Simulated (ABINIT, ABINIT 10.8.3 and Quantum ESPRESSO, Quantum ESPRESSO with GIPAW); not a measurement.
# NMR shieldings of CsI in space group Pm-3m by two methods

Wanted: shieldings of CsI in space group Pm-3m from two unrelated programs, to see how far they agree and what the ZORA terms of the valence add.

Calculated with ABINIT 10.8.3 and Quantum ESPRESSO with GIPAW; DFT, plane-wave PAW; levels as the steps name them.

## 1. Starting point

Symmetry: Pm-3m, No. 221, cubic system. Conventional cell: a = 4.567 Å, b = 4.567 Å, c = 4.567 Å, α = 90.00°, β = 90.00°, γ = 90.00°. Cs has 8 I at 3.95 Å nearest. Nearest to I lie 8 Cs at 3.95 Å. Farther neighbours and most contacts between anions are not listed.

## 2. GIPAW: ground state

GIPAW goes first: it uses the crystal's symmetry and gives all sites in one run.

A patched development version of Quantum ESPRESSO; PAW files made with ld1.x from the pslibrary 1.0.0 recipes.

File scf.in:

```
&control
  calculation = 'scf'
  prefix = 'x'
  outdir = './tmp/'
  pseudo_dir = './'
/
&system
  ibrav = 0
  nat = 2
  ntyp = 2
  ecutwfc = 55
  ecutrho = 330
  nbnd = 10
/
&electrons
  conv_thr = 1.0d-10
  mixing_beta = 0.7
  electron_maxstep = 100
/
ATOMIC_SPECIES
  Cs 132.905 Cs.pbe-spnd-kjpaw_psl.1.0.0-gipaw.UPF
  I 126.904 I.pbe-n-kjpaw_psl.1.0.0-gipaw.UPF
CELL_PARAMETERS angstrom
  4.56670000 0.00000000 0.00000000
  0.00000000 4.56670000 0.00000000
  0.00000000 0.00000000 4.56670000
ATOMIC_POSITIONS crystal
  Cs 0.00000000 0.00000000 0.00000000
  I 0.50000000 0.50000000 0.50000000
K_POINTS automatic
  5 5 5 0 0 0
```

Launch:

```
mpirun -np 8 pw.x -nk 8 -in scf.in > scf.out
```

Numbers of over 12 decimals in the logs are rounded to 6 here.

Output:

```text
[...]
as large as its charge; the limit is 4.5
     Functions over the limit replaced by smooth ones with the moment of the charge, as mend_augmentation asks: 1
     This moves results (see INPUT_PW). Waves and levels in the save fit builds from 8.0dev_s219 on
     using ibrav=0 with symmetry is DISCOURAGED, use correct ibrav instead

     bravais-lattice index     =            0
     lattice parameter (alat)  =       8.6298  a.u.
     unit-cell volume          =     642.6937 (a.u.)^3
     number of atoms/cell      =            2
     number of atomic types    =            2
     number of electrons       =        16.00
     number of Kohn-Sham states=           10
     kinetic-energy cutoff     =      55.0000  Ry
     charge density cutoff     =     330.0000  Ry
     scf convergence threshold =      1.0E-10
     mixing beta               =       0.7000
     number of iterations used =            8  plain     mixing
     Exchange-correlation= SLA-PW-PBX-PBC
                           (   1   4   3   4   0   0   0)
[...]
Cs                9.00   132.90500     Cs( 1.00)
     I                 7.00   126.90400     I ( 1.00)

     48 Sym. Ops., with inversion, found
[...]
number of k points=    10
[...]
Dense  grid:    65117 G-vectors     FFT dimensions: (  50,  50,  50)

     Smooth grid:    35513 G-vectors     FFT dimensions: (  45,  45,  45)

     Initial potential from superposition of free atoms

     starting charge      15.9592, renormalised to      16.0000
     Starting wfcs are    9 atomic +    1 random wfcs

     Self-consistent Calculation

     iteration #  1     ecut=    55.00 Ry     beta= 0.70
     Davidson diagonalization with overlap
     ethr =  1.00E-02,  avg # of iterations =  5.2

     Threshold (ethr) on eigenvalues was too large:
     Diagonalizing with lowered threshold

     Davidson diagonalization with overlap
     ethr =  2.03E-04,  avg # of iterations =  3.1

     total energy              =    -794.87379421 Ry
     estimated scf accuracy    <       0.03111561 Ry

     iteration #  2     ecut=    55.00 Ry     beta= 0.70
     Davidson diagonalization with overlap
     ethr =  1.94E-04,  avg # of iterations =  2.1

     total energy              =    -794.88308457 Ry
     estimated scf accuracy    <       0.00523250 Ry

     iteration #  3     ecut=    55.00 Ry     beta= 0.70
[...]
total energy              =    -794.88403329 Ry
     estimated scf accuracy    <       0.00015909 Ry

[...]
total energy              =    -794.88408867 Ry
[...]
iteration # 12     ecut=    55.00 Ry     beta= 0.70
     Davidson diagonalization with overlap
     ethr =  3.98E-12,  avg # of iterations =  3.4

     total energy              =    -794.88408867 Ry
     estimated scf accuracy    <          3.1E-10 Ry

     iteration # 13     ecut=    55.00 Ry     beta= 0.70
     Davidson diagonalization with overlap
     ethr =  1.95E-12,  avg # of iterations =  2.0

     The highest empty levels of an scf can be off by 1 eV or more

     End of self-consistent calculation
     [one-electron energies left out]

     highest occupied, lowest unoccupied level (ev):     3.0809    7.0071

!    total energy              =    -794.88408867 Ry
     total all-electron energy =    -29807.049821 Ry
     estimated scf accuracy    <          1.5E-12 Ry

     The total energy is the sum of the following terms:
     one-electron contribution =      -2.25714521 Ry
     hartree contribution      =       8.18022005 Ry
     xc contribution           =     -36.97644107 Ry
     ewald contribution        =     -54.44992180 Ry
     one-center paw contrib.   =    -709.38080065 Ry

     convergence has been achieved in  13 iterations
[...]
JOB DONE.
```

The job ended after 11 s (8 MPI ranks of Arm Neoverse N1, shared host; peak memory 0.86 GiB; 91 s of CPU time).

## 3. GIPAW: response

File nmr.in:

```
&inputgipaw
  job = 'nmr'
  prefix = 'x'
  tmp_dir = './tmp/'
  restart_mode = 'from_scratch'
  verbosity = 'low'
  q_gipaw = 0.01
  spline_ps = .true.
  conv_threshold = 1.0d-11
  use_nmr_macroscopic_shape = .false.
  pawproj(1) = .true.
  pawproj(2) = .true.
/
```

Launch:

```
mpirun -np 8 gipaw.x -in nmr.in > nmr.out
```

Output:

```text
[banner, memory and clock lines left out]
[a note of our patched build left out]

     Parallelizing q-star over 1 images

     IMPORTANT: XC functional enforced from input :
     Exchange-correlation= PBE
                           (   1   4   3   4   0   0   0)
     Any further DFT definition will be discarded
     Please, verify this is what you really want

     In I.pbe-n-kjpaw_psl.1.0.0-gipaw.UPF the largest augmentation function (projectors 1 and 4, L = 1) is 6.9 times
     as large as its charge; the limit is 4.5
     Functions over the limit replaced by smooth ones with the moment of the charge, as in the saved run: 1

[...]
projs nearly linearly dependent: l=0  n1,n2= 1, 2  s=  0.99599729
[...]
alpha_pv=     40.6812 eV

     spline_ps is .false., expect some extrapolation errors

     q-space interpolation up to    66.00 Rydberg

     GIPAW job: nmr
     NMR macroscopic correction: no
[...]
Computing the magnetic susceptibility     isolve=0    ethr=  0.1000E-10
     Starting from scratch
     k-point #    1 of    10      pool #  1    cpu time:       1.0
[...]
End of magnetic susceptibility calculation

     f-sum rule (1st term):
           -18.5544          0.0000          0.0000
             0.0000        -18.5544          0.0000
             0.0000          0.0000        -18.5544

     f-sum rule (2nd term):
             0.1457          0.0000          0.0000
             0.0000          0.1457          0.0000
             0.0000          0.0000          0.1457

     f-sum rule (should be   -18.3993):
           -18.4087          0.0000          0.0000
             0.0000        -18.4087          0.0000
             0.0000          0.0000        -18.4087

[... susceptibilities left out ...]
     Contributions to the NMR chemical shifts: -------------------------------

     Macroscopic shape contribution in ppm:                    0.00
             0.0000          0.0000          0.0000
             0.0000          0.0000          0.0000
             0.0000          0.0000          0.0000

     Core contribution in ppm:

     Atom  1  Cs  pos: (  0.000000  0.000000  0.000000)  core sigma:        5984.74
     Atom  2  I   pos: (  0.500000  0.500000  0.500000)  core sigma:        5697.05

     Bare contribution in ppm:

     Atom  1  Cs  pos: (  0.000000  0.000000  0.000000)  bare sigma:          90.09
[...]
Atom  2  I   pos: (  0.500000  0.500000  0.500000)  bare sigma:          49.97
[...]
Diamagnetic contribution in ppm:

     Atom  1  Cs  pos: (  0.000000  0.000000  0.000000)  dia sigma:         -22.71
[...]
Atom  2  I   pos: (  0.500000  0.500000  0.500000)  dia sigma:          -1.88
[...]
Paramagnetic contribution in ppm:

     Atom  1  Cs  pos: (  0.000000  0.000000  0.000000)  para sigma:       -3344.99
[...]
Atom  2  I   pos: (  0.500000  0.500000  0.500000)  para sigma:       -2209.22
[...]
Paramagnetic US occ-occ contribution in ppm:

     Atom  1  Cs  pos: (  0.000000  0.000000  0.000000)  para_oo sigma:           0.69
[...]
Atom  2  I   pos: (  0.500000  0.500000  0.500000)  para_oo sigma:           3.99
[...]
Paramagnetic US L_R Q_R contribution in ppm:

     Atom  1  Cs  pos: (  0.000000  0.000000  0.000000)  para_lq sigma:        2595.50
[...]
Atom  2  I   pos: (  0.500000  0.500000  0.500000)  para_lq sigma:         824.66
[...]
Total NMR chemical shifts in ppm: ---------------------------------------
     (adopting the Simpson convention for anisotropy and asymmetry)-----------

     Atom  1  Cs  pos: (  0.000000  0.000000  0.000000)  Total sigma:        5303.32
[...]
Cs      1    anisotropy:      0.00    eta:    0.0000
[...]
Atom  2  I   pos: (  0.500000  0.500000  0.500000)  Total sigma:        4364.57
[...]
I       2    anisotropy:     -0.00    eta:    0.0000
[...]
```

It took 43 s on 8 MPI ranks; peak memory 0.61 GiB; 5.7 min of CPU time.

## 4. Converse method: dipole on Cs1; PBE, zora 0, 19 Ha, 6×6×6 (shifted)

A nuclear dipole of one atomic unit is put on one atom. The ground state with the dipole is followed by the k-derivatives of the wave functions, and the induced orbital moment, with its sign turned, is the shielding tensor applied to the dipole's direction; the site's symmetry gives the rest. The dipole breaks time reversal, so the whole zone is sampled. JTH 2.0 datasets hold the cores' Lamb term.

File run.abi:

```
ndtset 2
acell 3*1.0 Angstrom
rprim
  4.56670000 0.00000000 0.00000000
  0.00000000 4.56670000 0.00000000
  0.00000000 0.00000000 4.56670000
natom 2
ntypat 2
znucl 55 53
typat 1 2
xred
  0.00000000 0.00000000 0.00000000
  0.50000000 0.50000000 0.50000000
pseudos "Cs_PBE_JTH.xml, I_PBE_JTH.xml"
ecut 19
pawecutdg 38
pawovlp -1
kptopt 3
ngkpt 6 6 6
nshiftk 1
shiftk 0.5 0.5 0.5
nband 8
occopt 1
nsym 1
symmorphi 0
istwfk *1
chkprim 0
chksymbreak 0
chksymtnons 0
optforces 0
optstress 0
pawcpxocc 2
usexcnhat 0
paral_atom 0
paral_kgb 0
prtden 0
prteig 0
prtebands 0
prtgsr 0
natnd 1
iatnd 1
atndlist 1 0 0
tolvrs1 1d-11
nstep1 50
rfddk2 1
rfdir2 1 1 1
iscf2 -3
getwfk2 -1
orbmag2 2
tolwfr2 1d-18
nstep2 30
prtwf2 0
```

Launch:

```
abinit run.abi > log
```

Output:

```text
DATASET    1 : space group P1 (#  1); Bravais aP (primitive triclinic)
[...]
Values of the parameters that define the memory need for DATASET  1.
     intxc =       0    ionmov =       0      iscf =      17    lmnmax =      18
     lnmax =       6     mgfft =      36  mpssoang =       3    mqgrid =    3001
     natom =       2  nloc_mem =       2    nspden =       1   nspinor =       1
    nsppol =       1      nsym =       1    n1xccc =       1    ntypat =       2
    occopt =       1   xclevel =       2
       mpw =        2554          nfft =       46656          nkpt =         216
 PAW method is used; the additional fine FFT grid is defined by:
   mgfftf=        48    nfftf =    110592
[...]
DATASET    2 : space group P1 (#  1); Bravais aP (primitive triclinic)
[...]
Values of the parameters that define the memory need for DATASET  2 (RF).
     intxc =       0      iscf =      -3    lmnmax =      18     lnmax =       6
     mgfft =      36  mpssoang =       3    mqgrid =    3001     natom =       2
  nloc_mem =       2    nspden =       1   nspinor =       1    nsppol =       1
      nsym =       1    n1xccc =       1    ntypat =       2    occopt =       1
   xclevel =       2
      nfft =       46656          nkpt =         216
[...]
acell      1.8897261259E+00  1.8897261259E+00  1.8897261259E+00 Bohr
              amu      1.32905430E+02  1.26904470E+02
         atndlist      1.0000000000E+00  0.0000000000E+00  0.0000000000E+00
[...]
ecut      1.90000000E+01 Hartree
           getwfk1          0
           getwfk2         -1
            iatnd        1    0
             iscf1         17
             iscf2         -3
              ixc     -101130
           jdtset        1    2
     [kpt list left out]
           kptopt           3
         kptrlatt        6    0    0      0    6    0      0    0    6
[...]
natnd           1
            natom           2
            nband           8
           ndtset           2
            ngfft          36      36      36
          ngfftdg          48      48      48
             nkpt         216
            nstep1         50
            nstep2         30
             nsym           1
           ntypat           2
        nucdipmom      1.0000000000E+00  0.0000000000E+00  0.0000000000E+00
[...]
occ      2.000000  2.000000  2.000000  2.000000  2.000000  2.000000
[...]
optforces           0
        optstress           0
           orbmag1          0
           orbmag2          2
        pawcpxocc           2
        pawecutdg      3.80000000E+01 Hartree
          pawovlp     -1.0000000000E+00
[...]
rfddk1          0
            rfddk2          1
            rprim      4.5667000000E+00  0.0000000000E+00  0.0000000000E+00
[...]
shiftk      5.00000000E-01  5.00000000E-01  5.00000000E-01
          spgroup           1
        symmorphi           0
           tolvrs1     1.00000000E-11
           tolvrs2     0.00000000E+00
           tolwfr1     0.00000000E+00
           tolwfr2     1.00000000E-18
            typat      1  2
        usexcnhat           0
           useylm           1
     [wtk list left out]
[...]
xred      0.0000000000E+00  0.0000000000E+00  0.0000000000E+00
[...]
znucl       55.00000   53.00000
[...]
dimensions: {natom: 2, nkpt: 216, mband: 8, nsppol: 1, nspinor: 1, nspden: 1, mpw: 2554, }
cutoff_energies: {ecut:  19.0, pawecutdg:  38.0, }
electrons: {nelect:   1.60000000E+01, charge:   0.00000000E+00, occopt:   1.00000000E+00, tsmear:   1.00000000E-02, }
[...]
Unit cell volume ucvol=  6.4269371E+02 bohr^3
[...]
Coarse grid specifications (used for wave-functions):
[...]
Fine grid specifications (used for densities):
[...]
2.17409093E+03                                ecore*ucvol(ha*bohr**3)
[...]
solver: {iscf: 17, nstep: 50, nline: 4, wfoptalg: 10, }
tolerances: {tolvrs: 1.00E-11, }
[...]
ETOT  1  -32.212041282139    -3.221E+01 5.735E-02 3.282E-01
 ETOT  2  -32.230182573546    -1.814E-02 1.915E-06 8.250E-02
 ETOT  3  -32.229510422319     6.722E-04 7.199E-06 2.819E-02
 ETOT  4  -32.229400356308     1.101E-04 6.892E-06 2.276E-03
 ETOT  5  -32.229431396896    -3.104E-05 2.710E-07 1.176E-04
 ETOT  6  -32.229435004061    -3.607E-06 2.518E-09 4.843E-06
 ETOT  7  -32.229435197754    -1.937E-07 2.525E-10 2.561E-07
 ETOT  8  -32.229435208434    -1.068E-08 1.105E-11 2.144E-08
 ETOT  9  -32.229435209044    -6.104E-10 2.384E-12 1.229E-09
 ETOT 10  -32.229435209055    -1.045E-11 4.435E-13 1.286E-10
 ETOT 11  -32.229435209056    -1.798E-12 2.260E-14 8.447E-12

 At SCF step   11       nres2   =  8.45E-12 < tolvrs=  1.00E-11 =>converged.
[...]
comment   : Summary of ground state results
[...]
etotal    :  -3.22294352E+01
entropy   :   0.00000000E+00
fermie    :  -1.00606249E-01

 Integrated electronic density in atomic spheres:
[...]
f-sum rule ratio=    1.0696309638E+00
 Expectation of eigenvalue derivatives (hartree) for nkpt= 216  k points:
  (in case of degenerate eigenvalues, averaged derivative)
 [levels by k-point left out]

 Nine components of 2nd-order total energy (hartree) are
 1,2,3: 0th-order hamiltonian combined with 1st-order wavefunctions
     kin0=   1.70309872E+01 eigvalue=   4.66089223E+00  local=  -1.01053870E+01  nclr dpl0=  -4.55425103E-08
 4,5,6: 1st-order hamiltonian combined with 1st and 0th-order wfs
     kin1=  -1.81443319E+01  Hartree=   0.00000000E+00     xc=   0.00000000E+00  nclr dpl1=   0.00000000E+00
 7,8,9: eventually, occupation + non-local contributions
    edocc=   0.00000000E+00     enl0=  -1.50359371E+00   enl1=  -2.15475436E+00
 10: eventually, PAW "on-site" Hxc contribution: epaw1=   0.00000000E+00
 1-10 gives the relaxation energy (to be shifted if some occ is /=2.0)
   erelax=  -1.02161876E+01
 11 Contribution from 1st-order change of wavefunctions overlap
 eovl1 =  -6.66444668E-02
  No Ewald or frozen-wf contrib.: the relaxation energy is the total one
 2DEtotal=   -0.1021618761E+02 Ha. Also 2DEtotal=   -0.277996626899E+03 eV
    (  non-var. 2DEtotal :   -1.0216187603E+01 Ha)
[...]
symkpt : not enough symmetry to change the number of k points.

 Initialisation of the first-order wave-functions :
  ireadwf=   0
[...]
solver: {iscf: -3, nstep: 30, nline: 4, wfoptalg: 10, }
tolerances: {tolwfr: 1.00E-18, }
[...]
ETOT  2  -10.216193701708     -9.280E-03 1.006E-05 0.000E+00
[...]
ETOT  8  -10.216198032296      0.000E+00 1.238E-18 0.000E+00
 ETOT  9  -10.216198032296      0.000E+00 9.964E-19 0.000E+00

 At SCF step    9   max residual=  9.96E-19 < tolwfr=  1.00E-18 =>converged.
[...]
----iterations are completed or convergence reached----
[...]
f-sum rule ratio=    1.0696309651E+00
 Expectation of eigenvalue derivatives (hartree) for nkpt= 216  k points:
  (in case of degenerate eigenvalues, averaged derivative)
 [levels by k-point left out]

 Nine components of 2nd-order total energy (hartree) are
 1,2,3: 0th-order hamiltonian combined with 1st-order wavefunctions
     kin0=   1.70309843E+01 eigvalue=   4.66089434E+00  local=  -1.01053772E+01  nclr dpl0=   7.08420612E-08
 4,5,6: 1st-order hamiltonian combined with 1st and 0th-order wfs
     kin1=  -1.81443319E+01  Hartree=   0.00000000E+00     xc=   0.00000000E+00  nclr dpl1=  -4.01508428E-10
 7,8,9: eventually, occupation + non-local contributions
    edocc=   0.00000000E+00     enl0=  -1.50358987E+00   enl1=  -2.15477774E+00
 10: eventually, PAW "on-site" Hxc contribution: epaw1=   0.00000000E+00
 1-10 gives the relaxation energy (to be shifted if some occ is /=2.0)
   erelax=  -1.02161980E+01
 11 Contribution from 1st-order change of wavefunctions overlap
 eovl1 =  -6.66431893E-02
  No Ewald or frozen-wf contrib.: the relaxation energy is the total one
 2DEtotal=   -0.1021619803E+02 Ha. Also 2DEtotal=   -0.277996910622E+03 eV
    (  non-var. 2DEtotal :   -1.0216198029E+01 Ha)
[...]
symkpt : not enough symmetry to change the number of k points.

 Initialisation of the first-order wave-functions :
  ireadwf=   0
[...]
solver: {iscf: -3, nstep: 30, nline: 4, wfoptalg: 10, }
tolerances: {tolwfr: 1.00E-18, }
[...]
ETOT  2  -10.216193658452     -9.280E-03 1.006E-05 0.000E+00
 ETOT  3  -10.216197983693     -4.325E-06 9.754E-09 0.000E+00
 ETOT  4  -10.216197989022     -5.329E-09 3.494E-11 0.000E+00
 ETOT  5  -10.216197989039     -1.642E-11 4.874E-13 0.000E+00
 ETOT  6  -10.216197989039     -1.261E-13 5.487E-15 0.000E+00
 ETOT  7  -10.216197989039     -3.730E-14 8.613E-17 0.000E+00
 ETOT  8  -10.216197989039     -5.329E-15 1.238E-18 0.000E+00
 ETOT  9  -10.216197989039      3.553E-15 9.964E-19 0.000E+00

 At SCF step    9   max residual=  9.96E-19 < tolwfr=  1.00E-18 =>converged.
[...]
----iterations are completed or convergence reached----
[...]
f-sum rule ratio=    1.0696309597E+00
 Expectation of eigenvalue derivatives (hartree) for nkpt= 216  k points:
  (in case of degenerate eigenvalues, averaged derivative)
 [levels by k-point left out]

 Nine components of 2nd-order total energy (hartree) are
 1,2,3: 0th-order hamiltonian combined with 1st-order wavefunctions
     kin0=   1.70309840E+01 eigvalue=   4.66089435E+00  local=  -1.01053771E+01  nclr dpl0=   7.08420594E-08
 4,5,6: 1st-order hamiltonian combined with 1st and 0th-order wfs
     kin1=  -1.81443318E+01  Hartree=   0.00000000E+00     xc=   0.00000000E+00  nclr dpl1=  -4.01504548E-10
 7,8,9: eventually, occupation + non-local contributions
    edocc=   0.00000000E+00     enl0=  -1.50358975E+00   enl1=  -2.15477774E+00
 10: eventually, PAW "on-site" Hxc contribution: epaw1=   0.00000000E+00
 1-10 gives the relaxation energy (to be shifted if some occ is /=2.0)
   erelax=  -1.02161980E+01
 11 Contribution from 1st-order change of wavefunctions overlap
 eovl1 =  -6.66431916E-02
  No Ewald or frozen-wf contrib.: the relaxation energy is the total one
 2DEtotal=   -0.1021619799E+02 Ha. Also 2DEtotal=   -0.277996909445E+03 eV
    (  non-var. 2DEtotal :   -1.0216197987E+01 Ha)
[...]
Orbital magnetic moment computed with DFPT derivative wavefunctions

 Orbital magnetic moment, Cartesian directions :
 -5.29803196E-03 -1.05618812E-11  1.30429298E-10

 Chern vector, Cartesian directions :
 -2.40053746E-08  1.14801236E-12 -3.71168776E-12

 Orbital magnetic moment, term-by-term breakdown :
     rho(1) CC :  -4.88329392E-03 -3.91427713E-11  1.23830489E-10
    rho(1) VV1 :  -1.12120125E-03 -2.21064697E-12 -4.12957111E-12
    rho(1) VV2 :   1.55969294E-05  1.12054880E-12 -1.16588888E-12
     rho(0) NL :   6.58156420E-03  1.57659750E-10 -2.21177242E-11
   <L_R> terms :   9.92736630E-05 -1.27987481E-10  3.40129133E-11
 <A0.An> terms :  -5.21754886E-06 -1.28084194E-15 -9.19703568E-16
    Lamb terms :  -5.98475404E-03  0.00000000E+00  0.00000000E+00
 Chern vector, term-by-term breakdown :
  Ch CC :  -3.06592663E-06  1.13276860E-12 -3.73547400E-12
 Ch vv1 :   3.04192126E-06  1.52437640E-14  2.37862440E-14
 Ch vv2 :  -3.57342025E-22  1.57058932E-21  1.82724548E-22
[...]
---- first-order wavefunction calculations are completed ----

 respfn : d/dk was computed, but no 2DTE, so no DDB output.

== END DATASET(S) ==

[key lines of the parts left out:]
Total energy DC (eV): -4.05545542082538E+05
```

Along the dipole the shielding is 5298.0 ppm. The Chern vector, which should vanish, has length 2.4e-08.

(Continued in part 2 of 2.)

[Banner, clock, file and dataset-listing lines were taken out of the logs.]

[Logs are printed without paths, hosts, clocks, repeated set-up lines and the standing remarks that a program may print on its own settings, such as how far it seeks lower states.]

[Hosts, paths, dates, database ids (printed as entryN), source tags and the programs' standing remarks are cut or masked in the printed files.]

[This study's Quantum ESPRESSO runs used a patched development version (8.0dev).]
